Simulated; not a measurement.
# BP (F-43m): Sr_B, q = −1

Aim: the structure, spin and electronic states of Sr_B in BP (F-43m) with charge −1. The model is a cell of 54 host atoms with 1 B taken out and 1 Sr put in.

Method: plane-wave PAW DFT, r2SCAN; relaxation and single points of a defect supercell at fixed charge in a uniform background.

### 1. The starting structure

The cell holds 54 atoms: 26 B, 27 P and 1 Sr. Its edges and angles: a = 9.623 Å, b = 9.623 Å, c = 9.623 Å, α = 60.0°, β = 60.0°, γ = 60.0°. It derives from BP (space group F-43m). Nearest the centre at fractional (0.667, 0.333, 0.667): Sr47 at 0.00 Å, P22 at 1.96 Å, P40 at 1.96 Å, P24 at 1.96 Å, P28 at 1.96 Å, B41 at 3.21 Å, B35 at 3.21 Å, B29 at 3.21 Å. The cell carries charge −1.

Coordinates:

```xyz
54
Lattice="0.0000 6.8046 6.8046 6.8046 0.0000 6.8046 6.8046 6.8046 0.0000" Properties=species:S:1:pos:R:3 pbc="T T T"
B     0.0000    0.0000    0.0000
P     3.4023    3.4023    3.4023
B     2.2682    2.2682    0.0000
P     5.6705    5.6705    3.4023
B     4.5364    4.5364    0.0000
P     7.9386    7.9386    3.4023
B     2.2682    0.0000    2.2682
P     5.6705    3.4023    5.6705
B     4.5364    2.2682    2.2682
P     7.9386    5.6705    5.6705
B     6.8046    4.5364    2.2682
P    10.2068    7.9386    5.6705
B     4.5364    0.0000    4.5364
P     7.9386    3.4023    7.9386
B     6.8046    2.2682    4.5364
P    10.2068    5.6705    7.9386
B     9.0727    4.5364    4.5364
P    12.4750    7.9386    7.9386
B     0.0000    2.2682    2.2682
P     3.4023    5.6705    5.6705
B     2.2682    4.5364    2.2682
P     5.6705    7.9386    5.6705
B     4.5364    6.8046    2.2682
P     7.9386   10.2068    5.6705
B     2.2682    2.2682    4.5364
P     5.6705    5.6705    7.9386
B     4.5364    4.5364    4.5364
P     7.9386    7.9386    7.9386
B     6.8046    6.8046    4.5364
P    10.2068   10.2068    7.9386
B     4.5364    2.2682    6.8046
P     7.9386    5.6705   10.2068
B     6.8046    4.5364    6.8046
P    10.2068    7.9386   10.2068
B     9.0727    6.8046    6.8046
P    12.4750   10.2068   10.2068
B     0.0000    4.5364    4.5364
P     3.4023    7.9386    7.9386
B     2.2682    6.8046    4.5364
P     5.6705   10.2068    7.9386
B     4.5364    9.0727    4.5364
P     7.9386   12.4750    7.9386
B     2.2682    4.5364    6.8046
P     5.6705    7.9386   10.2068
B     4.5364    6.8046    6.8046
P     7.9386   10.2068   10.2068
Sr    6.8046    9.0727    6.8046
P    10.2068   12.4750   10.2068
B     4.5364    4.5364    9.0727
P     7.9386    7.9386   12.4750
B     6.8046    6.8046    9.0727
P    10.2068   10.2068   12.4750
B     9.0727    9.0727    9.0727
P    12.4750   12.4750   12.4750
```

Screening for the image-charge correction: ε∞ = 9.31, ε0 = 9.42, computed on the host (DFPT, PBEsol, on the r2SCAN cell), and a cell off the functional's own equilibrium shifts the ionic part.

The cell's shortest repeat is 9.6 Å.

### 2. Geometry, r2SCAN

Random displacements of about 0.05 Å break the site symmetry at the start, so that the relaxation can reach a distorted minimum if there is one. Forces are taken on a 2×2×2 shifted mesh. The cell holds 1 electron more than the neutral one, with a uniform background that keeps it neutral on the whole.

Input file qm1.relax/input.yaml:

```yaml
crystal:
  lattice:
    - [0.0, 2.26818541, 2.26818541]
    - [2.26818541, 0.0, 2.26818541]
    - [2.26818541, 2.26818541, 0.0]
  atoms:
    - { symbol: B, position: [0.0, 0.0, 0.0] }
    - { symbol: P, position: [0.75, 0.75, 0.75] }
  supercell: [3, 3, 3]
  defects: [{ substitution: { at: 46, symbol: Sr } }]
total_charge: -1
basis:
  ecutwfc: 500
  xc_grid: 2
hamiltonian:
  xc: r2scan
  pseudopotentials: { kind: paw, paw: { folder: soft_1 } }
kpoints:
  mp_grid: { grid: [2, 2, 2], shift: [0.5, 0.5, 0.5] }
scf:
  occupations: { method: fixed }
  max_iter: 100
output:
  forces: true
  charged_corrections: { epsilon: 9.31, static_epsilon: 9.42 }
relax:
  f_tol: 0.02
  max_steps: 80
  random_displacement: { amplitude: 0.05, seed: 3000 }
checkpoint:
  write: "../qm1.relax.run"
  compress: false
  write_wavefunctions: true
  write_every: 100000
```

Launch:

```console
> dft run input.yaml --threads 4 --pin off --max-ram 7536MiB --backend cpu --events-out ev --progress --plain --runs-dir out
```

Numbers of over 12 decimals in the logs are rounded to 6 here.

Log:

```text
[... repeated set-up lines and file paths are left out, and long positions are rounded to six places ...]
Engine: dft, aarch64-unknown-linux-gnu
Pseudopotentials: kind: paw
Pseudopotential: B, paw, valence charge 3, recommended cutoff 500 eV (meta_gga), soft_1/B.paw
Pseudopotential: P, paw, valence charge 5, recommended cutoff 500 eV (meta_gga), soft_1/P.paw
Pseudopotential: Sr, paw, valence charge 10, recommended cutoff 500 eV (meta_gga), soft_1/Sr.paw
Functional definition: r2SCAN
  parameter k0 = 0.174
  parameter k1 = 0.065
  parameter a1 = 4.9479
  exchange = r2scan_x(k0 = k0, k1 = k1, a1 = a1)
  correlation = r2scan_c
Crystal: 54 atoms, lattice volume = 630.129 Å³
Basis set: ecut = 500 eV, 16049 PW (Γ), exchange–correlation on 144×144×144 points (8 copies of the dense FFT grid, shifted against one another)
Bands: 166, of which v1, the nominal top of the filled ones, is band 112 counted from 1 (111 counted from 0)
Symmetry: 1 space group operations
k-points: 4 of 8 (time reversal used)
Non-local potential: B, projectors of the file, l = 0: 2, l = 1: 2, l = 2: 1
Non-local potential: P, projectors of the file, l = 0: 2, l = 1: 2, l = 2: 1
Non-local potential: Sr, projectors of the file, l = 0: 3, l = 1: 2, l = 2: 2
PAW form: soft (Blöchl's): semilocal exchange-correlation on the pseudo side does not see the compensation charge
PAW frozen core: B, regenerated for the run's functional (the file was generated under x = pbe(κ = 0.804, μ = 0.219515), c = pbe(β = 0.066725))
PAW frozen core: P, regenerated for the run's functional (the file was generated under x = pbe(κ = 0.804, μ = 0.219515), c = pbe(β = 0.066725))
PAW frozen core: Sr, regenerated for the run's functional (the file was generated under x = pbe(κ = 0.804, μ = 0.219515), c = pbe(β = 0.066725))
PAW one-centre angular grid: B, 302 points (default); XC on 223 of its mesh's 2233 points in the sphere
PAW one-centre angular grid: P, 302 points (default); XC on 160 Gauss nodes
PAW one-centre angular grid: Sr, 302 points (default); XC on 160 Gauss nodes
Initial density: superposition of atomic densities (chi_scale 0.1, normalization cell, long waves kept (reshape's long-wave potential 0.11 eV rms))
Initial wavefunctions: pseudopotential atomic-orbital guess
Functional: x = r2scan, c = r2scan; τ floored in thin density (d = 2e-4 eV/Å³)
SCF iter   1: F=—  HF=-28134.892458 eV  |F-HF|=—  |Δ(HF+E_count)|=         —  Δρ=9.39e-2  dr2=1.43e2  dr2_τ=8.28e0  ethr=3.10e-3  ⟨swp⟩=7.2  Hψ=3116  notcnv=0  defer=208
preconditioner: auto → Resta (q_TF=auto, 2.296 Å⁻¹)  ε∞=4.6  [insulator: Δε(μ)=0.061 eV  Ē_g=11.423 eV  n_scr=136 (ndim 8)  ℏωp=21.7 eV  f_vac=0.000  ε∞_Penn≈4.6]
SCF iter   2: F=—  HF=-28113.795021 eV  |F-HF|=—  |Δ(HF+E_count)|=    2.11e1  Δρ=4.52e-2  dr2=1.28e1  dr2_τ=2.21e0  ethr=3.10e-3  ⟨swp⟩=6.0  Hψ=1313  notcnv=0  defer=204
SCF iter   3: F=—  HF=-28113.154491 eV  |F-HF|=—  |Δ(HF+E_count)|=   6.41e-1  Δρ=2.27e-2  dr2=3.03e0  dr2_τ=8.28e-2  ethr=3.10e-3  ⟨swp⟩=3.2  Hψ=1000  notcnv=0  defer=205
SCF iter   4: F=—  HF=-28113.021439 eV  |F-HF|=—  |Δ(HF+E_count)|=   1.33e-1  Δρ=3.19e-3  dr2=8.59e-2  dr2_τ=8.78e-3  ethr=1.35e-3  ⟨swp⟩=3.0  Hψ=1083  notcnv=0  defer=207
SCF iter   5: F=—  HF=-28113.033489 eV  |F-HF|=—  |Δ(HF+E_count)|=   1.21e-2  Δρ=9.43e-4  dr2=4.73e-3  dr2_τ=3.01e-4  ethr=3.83e-5  ⟨swp⟩=4.0  Hψ=1045  notcnv=0  defer=208
SCF iter   6: F=—  HF=-28113.035333 eV  |F-HF|=—  |Δ(HF+E_count)|=   1.84e-3  Δρ=2.06e-4  dr2=3.46e-4  dr2_τ=2.81e-5  ethr=2.11e-6  ⟨swp⟩=2.0  Hψ=1116  notcnv=0  defer=208
SCF iter   7: F=—  HF=-28113.035372 eV  |F-HF|=—  |Δ(HF+E_count)|=   3.93e-5  Δρ=4.73e-5  dr2=3.20e-5  dr2_τ=1.58e-6  ethr=1.55e-7  ⟨swp⟩=3.0  Hψ=939  notcnv=0  defer=208
SCF iter   8: F=-28113.035370 eV  HF=-28113.035370 eV  |F-HF|=3.10e-7  |Δ(HF+E_count)|=   2.09e-6  Δρ=9.55e-6  dr2=8.17e-7  dr2_τ=1.18e-7  ethr=4.46e-9  ⟨swp⟩=6.0  Hψ=2243  notcnv=0
SCF 1 converged in 8 iterations: F = -28113.035370 eV  dr2 = 8.17e-7
  greatest PAW one-centre occupation: 0.990 electrons in one spin orbital (limit 2), on the Sr atom at site 46 (counted from 0), in its partial waves of l = 0
relax step   1: F+E_penalty+E_count = -28113.03536998 eV  Δ(F+E_penalty+E_count) = +0.000e0 eV  max|allowed force component| = 1.136e1 eV/Å  Δτ_max = 0.0000 Å  (8 SCF iters, dr2 threshold 1.00e-5 eV, accepted)
[... the SCF cycles and remarks between the steps are left out from here to the last step ...]
relax step   2: F+E_penalty+E_count = -28122.60645337 eV  Δ(F+E_penalty+E_count) = -9.571e0 eV  max|allowed force component| = 6.235e0 eV/Å  Δτ_max = 0.1989 Å  (6 SCF iters, dr2 threshold 1.00e-4 eV, accepted)
relax step   3: F+E_penalty+E_count = -28128.05303921 eV  Δ(F+E_penalty+E_count) = -5.447e0 eV  max|allowed force component| = 2.684e0 eV/Å  Δτ_max = 0.1950 Å  (6 SCF iters, dr2 threshold 1.00e-4 eV, accepted)
relax step   4: F+E_penalty+E_count = -28129.97636067 eV  Δ(F+E_penalty+E_count) = -1.923e0 eV  max|allowed force component| = 8.434e-1 eV/Å  Δτ_max = 0.1981 Å  (6 SCF iters, dr2 threshold 1.00e-4 eV, accepted)
relax step   5: F+E_penalty+E_count = -28130.28355153 eV  Δ(F+E_penalty+E_count) = -3.072e-1 eV  max|allowed force component| = 5.549e-1 eV/Å  Δτ_max = 0.1863 Å  (5 SCF iters, dr2 threshold 7.02e-5 eV, accepted)
relax step   6: F+E_penalty+E_count = -28130.49214824 eV  Δ(F+E_penalty+E_count) = -2.086e-1 eV  max|allowed force component| = 5.208e-1 eV/Å  Δτ_max = 0.1971 Å  (5 SCF iters, dr2 threshold 3.04e-5 eV, accepted)
relax step   7: F+E_penalty+E_count = -28130.71081541 eV  Δ(F+E_penalty+E_count) = -2.187e-1 eV  max|allowed force component| = 6.966e-1 eV/Å  Δτ_max = 0.2000 Å  (5 SCF iters, dr2 threshold 1.00e-4 eV, accepted)
relax step   8: F+E_penalty+E_count = -28131.00526475 eV  Δ(F+E_penalty+E_count) = -2.944e-1 eV  max|allowed force component| = 3.776e-1 eV/Å  Δτ_max = 0.1990 Å  (5 SCF iters, dr2 threshold 1.00e-4 eV, accepted)
relax step   9: F+E_penalty+E_count = -28131.05760748 eV  Δ(F+E_penalty+E_count) = -5.234e-2 eV  max|allowed force component| = 5.506e-2 eV/Å  Δτ_max = 0.0701 Å  (5 SCF iters, dr2 threshold 4.19e-5 eV, accepted)
relax step  10: F+E_penalty+E_count = -28131.05808303 eV  Δ(F+E_penalty+E_count) = -4.756e-4 eV  max|allowed force component| = 3.365e-2 eV/Å  Δτ_max = 0.0149 Å  (5 SCF iters, accepted)
relax step  11: F+E_penalty+E_count = -28131.05817702 eV  Δ(F+E_penalty+E_count) = -9.399e-5 eV  max|allowed force component| = 3.165e-2 eV/Å  Δτ_max = 0.0038 Å  (4 SCF iters, accepted)
relax step  12: F+E_penalty+E_count = -28131.05813740 eV  Δ(F+E_penalty+E_count) = +3.963e-5 eV  max|allowed force component| = 2.017e-2 eV/Å  Δτ_max = 0.0063 Å  (5 SCF iters, rejected (line search))
SCF iter   1: F=—  HF=-28131.058379 eV  |F-HF|=—  |Δ(HF+E_count)|=         —  Δρ=1.56e-4  dr2=2.06e-4  dr2_τ=4.40e-4  ethr=9.33e-7  ⟨swp⟩=5.0  Hψ=1355  notcnv=0  defer=208
SCF iter   2: F=—  HF=-28131.058520 eV  |F-HF|=—  |Δ(HF+E_count)|=   1.40e-4  Δρ=8.39e-5  dr2=3.67e-5  dr2_τ=8.03e-7  ethr=9.20e-8  ⟨swp⟩=2.0  Hψ=1144  notcnv=0  defer=208
SCF iter   3: F=—  HF=-28131.058289 eV  |F-HF|=—  |Δ(HF+E_count)|=   2.31e-4  Δρ=1.80e-5  dr2=1.31e-6  dr2_τ=6.61e-8  ethr=1.64e-8  ⟨swp⟩=2.0  Hψ=914  notcnv=0  defer=208
SCF iter   4: F=-28131.058289 eV  HF=-28131.058289 eV  |F-HF|=1.35e-8  |Δ(HF+E_count)|=   4.85e-7  Δρ=3.01e-6  dr2=5.02e-8  dr2_τ=3.15e-9  ethr=4.46e-11  ⟨swp⟩=5.0  Hψ=2708  notcnv=0
SCF 13 converged in 4 iterations: F = -28131.058289 eV  dr2 = 5.02e-8
relax step  13: F+E_penalty+E_count = -28131.05828902 eV  Δ(F+E_penalty+E_count) = -1.120e-4 eV  max|allowed force component| = 4.416e-3 eV/Å  Δτ_max = 0.0031 Å  (4 SCF iters, accepted)
NSCF: frozen V_eff on 4 k-points
the band table was solved once a step of the walk had ended and its energy, with any forces and stress, was formed, with the checks that follow a solve (4053 applications of the Hamiltonian). They found nothing against the state; [...]
iter 1 solved again at ethr=2.24e-11 eV; its pass at ethr=3.10e-3 eV (dr2=5.02e-8 eV) is discarded
SCF iter   1: F=—  HF=-28131.058289 eV  |F-HF|=—  |Δ(HF+E_count)|=         —  Δρ=3.01e-6  dr2=5.02e-8  dr2_τ=3.15e-9  ethr=2.24e-11  ⟨swp⟩=1.0  Hψ=1844  notcnv=0
SCF iter   2: F=-28131.058289 eV  HF=-28131.058289 eV  |F-HF|=8.87e-9  |Δ(HF+E_count)|=   1.23e-8  Δρ=1.90e-6  dr2=1.85e-8  dr2_τ=6.32e-10  ethr=2.24e-11  ⟨swp⟩=4.0  Hψ=1597  notcnv=0
SCF 14 converged in 2 iterations: F = -28131.058289 eV  dr2 = 1.85e-8
NSCF: frozen V_eff on 4 k-points
the band table was solved once a step of the walk had ended and its energy, with any forces and stress, was formed, with the checks that follow a solve (2498 applications of the Hamiltonian). They found nothing against the state; [...]
SCF converged after 2 iterations
Free energy (F): -28131.058289 eV
Harris-Foulkes:  -28131.058289 eV  (|F-HF|=8.87e-9)
Internal energy: -28131.058289 eV  (E = F + TS)
E sigma→0 (E₀):  -28131.058289 eV
Fermi energy:    10.381517 eV
--- Per-component energies (eV) ---
  E_band       = 522.047876
  E_kinetic    = 3505.085199
  E_local      = -2200.153461  (includes V_loc(G=0)·N_el)
  E_nonlocal   = 1281.409400
  E_hartree    = 610.591387
  E_xc         = -2899.088344
  E_vxc        = -3108.534333  (∫ρ·V_xc dr)
  E_paw        = -20066.706783  (= ΣΔE_a)
  E_vpaw       = -319.398642  (= ΣTr[D̂ρ^β])
  E_aug_tail   = 0.000001  (compensation charges beyond the density's cutoff)
  E_vtau       = 142.456982  (kinetic-family band-sum trace: ∫τ·v_τ [+ j·A + Jᵃ·Aᵃ] dr)
  E_ewald      = -8359.117413
  E_core_change = -3.078275  (= ΣΔE_core)
  E_smearing   = -0.000000  (= −TS)
  E_closure    = 0.000000  (closes the sum)
  E_deformation_potential = -16.887306  (in the stress; not in F)
  Σ components = -28131.058289   (vs F -28131.058289, Δ=0.00e0)
--- Forces (eV/Å), atoms counted from 1 ---
  atom   1  B      0.00012535     0.00015080    -0.00044799
  atom   2  P      0.00179195     0.00112864     0.00092098
  [... 19 atoms left out ...]
  atom  22  P     -0.00044742     0.00062724     0.00150111
  [... 1 atom left out ...]
  atom  24  P      0.00104300     0.00006628     0.00053887
  atom  25  B     -0.00082393    -0.00051553    -0.00073607
  [... 2 atoms left out ...]
  atom  28  P     -0.00206021     0.00048279     0.00003773
  atom  29  B      0.00116180    -0.00073779    -0.00158884
  [... 5 atoms left out ...]
  atom  35  B     -0.00073048    -0.00028868    -0.00063914
  [... 4 atoms left out ...]
  atom  40  P     -0.00032319     0.00045369     0.00181398
  atom  41  B      0.00040397    -0.00124921    -0.00050590
  [... 3 atoms left out ...]
  atom  45  B      0.00173736     0.00113654    -0.00033622
  [... 1 atom left out ...]
  atom  47  Sr     0.00092738    -0.00208993    -0.00447561
  [... 7 atoms left out ...]
  max |Σ_I F_I| component: 6.48e-3 eV/Å
--- Charged-cell corrections in eV (Makov–Payne, q = -1.000 e, ε = 9.420) ---
  F (periodic)     = -28131.058289  (uncorrected; the corrections below are reported, never added to it)
  E_corr1          = +0.257494  (monopole, q²α_M/2εL)
  F Makov-Payne    = -28130.800795  (F + E_corr1; no measured alignment; for a localised charge, not one spread in a band: unchecked)
  no potential alignment in this run, which stands beside a crystal: run the host's input off dft write-host-input, and read the two finished runs by dft place-levels (neither reads a slab, a wire or a sheet, whose cell leaves a vacuum)
--- Band table (eV) ---
  k-point 0: bands = ["-25.2064", "-7.6554", "-7.2923", "-7.1624", [... 158 left out ...] "16.3188", "16.4349", "16.5668", "16.8235"]
  k-point 1: bands = ["-25.2064", "-7.6536", "-7.2924", "-7.1818", [... 158 left out ...] "15.9781", "16.0412", "16.0862", "16.1160"]
  [... further k-points left out ...]
--- Relaxed structure (13 steps of the walk, 12 accepted, 0 SCFs on fresh bases) ---
  F+E_penalty+E_count = -28131.05828902 eV   max|allowed force component| = 4.416e-3 eV/Å
  atoms:
    - { symbol: B, position: [-0.002127, 0.003125, 0.002036] }
    - { symbol: P, position: [0.251382, 0.253884, 0.246926] }
    [... 19 atoms left out ...]
    - { symbol: P, position: [0.535165, 0.215538, 0.549031] }
    [... 1 atom left out ...]
    - { symbol: P, position: [0.574531, 0.248967, 0.936454] }
    - { symbol: B, position: [0.331321, 0.336073, 0.003342] }
    [... 2 atoms left out ...]
    - { symbol: P, position: [0.573982, 0.603816, 0.582716] }
    - { symbol: B, position: [0.323688, 0.340714, 0.674107] }
    [... 5 atoms left out ...]
    - { symbol: B, position: [0.330948, 0.670119, 0.669702] }
    [... 4 atoms left out ...]
    - { symbol: P, position: [1.032732, 0.216347, 0.549847] }
    - { symbol: B, position: [0.665212, -0.006545, 0.669580] }
    [... 3 atoms left out ...]
    - { symbol: B, position: [0.665207, 0.335956, 0.326714] }
    [... 1 atom left out ...]
    - { symbol: Sr, position: [0.721284, 0.279277, 0.610871] }
    [... 7 atoms left out ...]
```

The job ended after 4.6 min (4 threads of Arm Neoverse V2, shared host; peak memory 3 GiB).

Relaxation path:

| step | energy less that of the first step (eV) | largest force component (eV/Å) |
| --- | --- | --- |
| 1 | 0.0000 | 11.3636 |
| 2 | -9.5711 | 6.2352 |
| 3 | -15.0177 | 2.6843 |
| 4 | -16.9410 | 0.8434 |
| 5 | -17.2482 | 0.5549 |
| 6 | -17.4568 | 0.5208 |
| 7 | -17.6754 | 0.6966 |
| 8 | -17.9699 | 0.3776 |
| 9 | -18.0222 | 0.0551 |
| 10 | -18.0227 | 0.0337 |
| 11 | -18.0228 | 0.0317 |
| 12 | -18.0228 | 0.0202 |
| 13 | -18.0229 | 0.0044 |

Relaxation step 12 was tried and not accepted.

The atoms that moved most (Å, from the sites as typed, ahead of the random displacement, the mean shift of all atoms taken out):

| atom | dx | dy | dz | length |
| --- | --- | --- | --- | --- |
| P22 | -0.470 | -0.564 | -0.564 | 0.926 |
| P40 | -0.459 | 0.559 | 0.559 | 0.914 |
| Sr47 | -0.749 | -0.011 | 0.002 | 0.750 |
| P28 | 0.133 | -0.071 | 0.074 | 0.168 |
| P24 | 0.126 | 0.072 | -0.069 | 0.160 |
| B11 | 0.108 | 0.020 | 0.020 | 0.111 |
| B29 | 0.099 | -0.018 | -0.017 | 0.102 |
| B45 | -0.029 | -0.058 | 0.006 | 0.065 |

The largest force component ends at 0.0044 eV/Å, within the tolerance of 0.02 eV/Å. The energy fell by 18.02 eV, counted from the randomly displaced start.

Neighbours of Sr47 at the end:

| atom | distance (Å) |
| --- | --- |
| P22 | 2.543 |
| P40 | 2.545 |
| P28 | 2.636 |
| P24 | 2.640 |
| B45 | 2.785 |
| B9 | 2.790 |
| B41 | 2.793 |
| B5 | 2.798 |

Among the atoms that came to bonding distance: P40–P4 2.47 Å (from 3.21); P22–P4 2.47 Å (from 3.21).

[end of part 1 of 2]

[Logs are printed without paths, hosts, clocks, repeated set-up lines and the standing remarks that a program may print on its own settings, such as how far it seeks lower states.]

[Hosts, paths, dates, database ids (printed as entryN), source tags and the programs' standing remarks are cut or masked in the printed files.]

[A defect's name tells the site on which it was built; relaxed atoms can leave that site.]

[For some hosts the program warned that the k-mesh of the response run may be too coarse for force constants and the static dielectric constant; such warnings are not shown here.]
